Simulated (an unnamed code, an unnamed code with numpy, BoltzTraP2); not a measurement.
# InP: Seebeck coefficient, 300 K against p-type doping, fitted and tested on a withheld row

System: InP, 2 In and 2 P in the cell, space group P6_3mc. Cell as run: a = 4.111, b = 4.111, c = 6.755 Å, angles 90.0, 90.0, 120.0°, 4 atoms. From the study “InP: band edges, effective masses and transport”.

Method: DFT LDA, scalar-relativistic, plane waves, PAW (unnamed code). Settings shared by all rows: cutoff 420 eV. Semilocal functionals usually give gaps that are too small, and light masses that are too light along with them. Spin–orbit coupling is left out, which can shift and split bands of the heavier elements.

Boltzmann transport in rigid bands with a constant relaxation time, without phonon drag. Mean of the diagonal.

Computed values, one withheld:

| p-type doping (cm⁻³) | Seebeck coefficient, 300 K (μV/K) |
| --- | --- |
| 1.000e17 | 700.9 |
| 1.000e18 | 502.7 |
| 3.000e18 | ? |
| 1.000e19 | 306.7 |
| 3.000e19 | 217.3 |
| 1.000e20 | 131.1 |
| 3.000e20 | 77.2 |
| 1.000e21 | 43.9 |

Q: What Seebeck coefficient, 300 K should the row at p-type doping = 3.000e18 cm⁻³ hold? Fit a suitable law to the other rows.

**Law.** For a non-degenerate semiconductor the Seebeck coefficient moves by (k/e) ln 10 = 198 μV/K for each decade of carriers, a straight line in log10 n. Only rows with |S| over 200 μV/K (a picked bound, near the onset of degeneracy) and past any maximum of |S| are used. In symbols, S = c0 + c1 log10 n, with Seebeck coefficient, 300 K in μV/K.

**Fit.** Least squares on 4 rows: the means are 18.3693 for log10 n and 431.9 for the value; the sums about the means are Sxx = 3.63615 and Sxy = -711.164. So c1 = Sxy/Sxx = -195.582 and c0 = 431.9 − c1 × 18.3693 = 4024.59.

| p-type doping (cm⁻³) | log10 n | computed | fit | computed − fit |
| --- | --- | --- | --- | --- |
| 1.000e17 | 17 | 700.9 | 699.70 | 1.20 |
| 1.000e18 | 18 | 502.7 | 504.11 | -1.41 |
| 1.000e19 | 19 | 306.7 | 308.53 | -1.83 |
| 3.000e19 | 19.477 | 217.3 | 215.24 | 2.06 |

The slope is -196 μV/K a decade, 99 % of the non-degenerate 198.

**Prediction.** At p-type doping = 3.000e18 cm⁻³, log10 n = 18.477, so the law predicts 410.82 μV/K. The computed value is 408.6 μV/K, 2.22 below the prediction (0.5 % of it). The row lies between fitted rows, so this is an interpolation. The miss is 1.3 times the rms residual of the fit, 1.66.

Measured cost of this study's runs, whether or not they are used above (unnamed code, LDA, InP, 4 atoms, cutoff 420 eV), all on 2 threads of AMD EPYC 7B13 (Zen 3), shared host:

| run | k-mesh | dense mesh | runs | wall time |
| --- | --- | --- | --- | --- |
| SCF | 6×6×4 | – | 1 | 1.7 s |
| cell relaxation | 12×12×6 | – | 3 | 13 to 33 s each |
| SCF, dense-mesh levels and bands, from a saved state | 12×12×6 | 18×18×10 | 1 | 24 s |
| SCF and states at listed k-points, from a saved state | 12×12×6 | – | 3 | 6.9 to 17 s each |

[Hosts, paths, dates, database ids (printed as entryN), source tags and the programs' standing remarks are cut or masked in the printed files.]
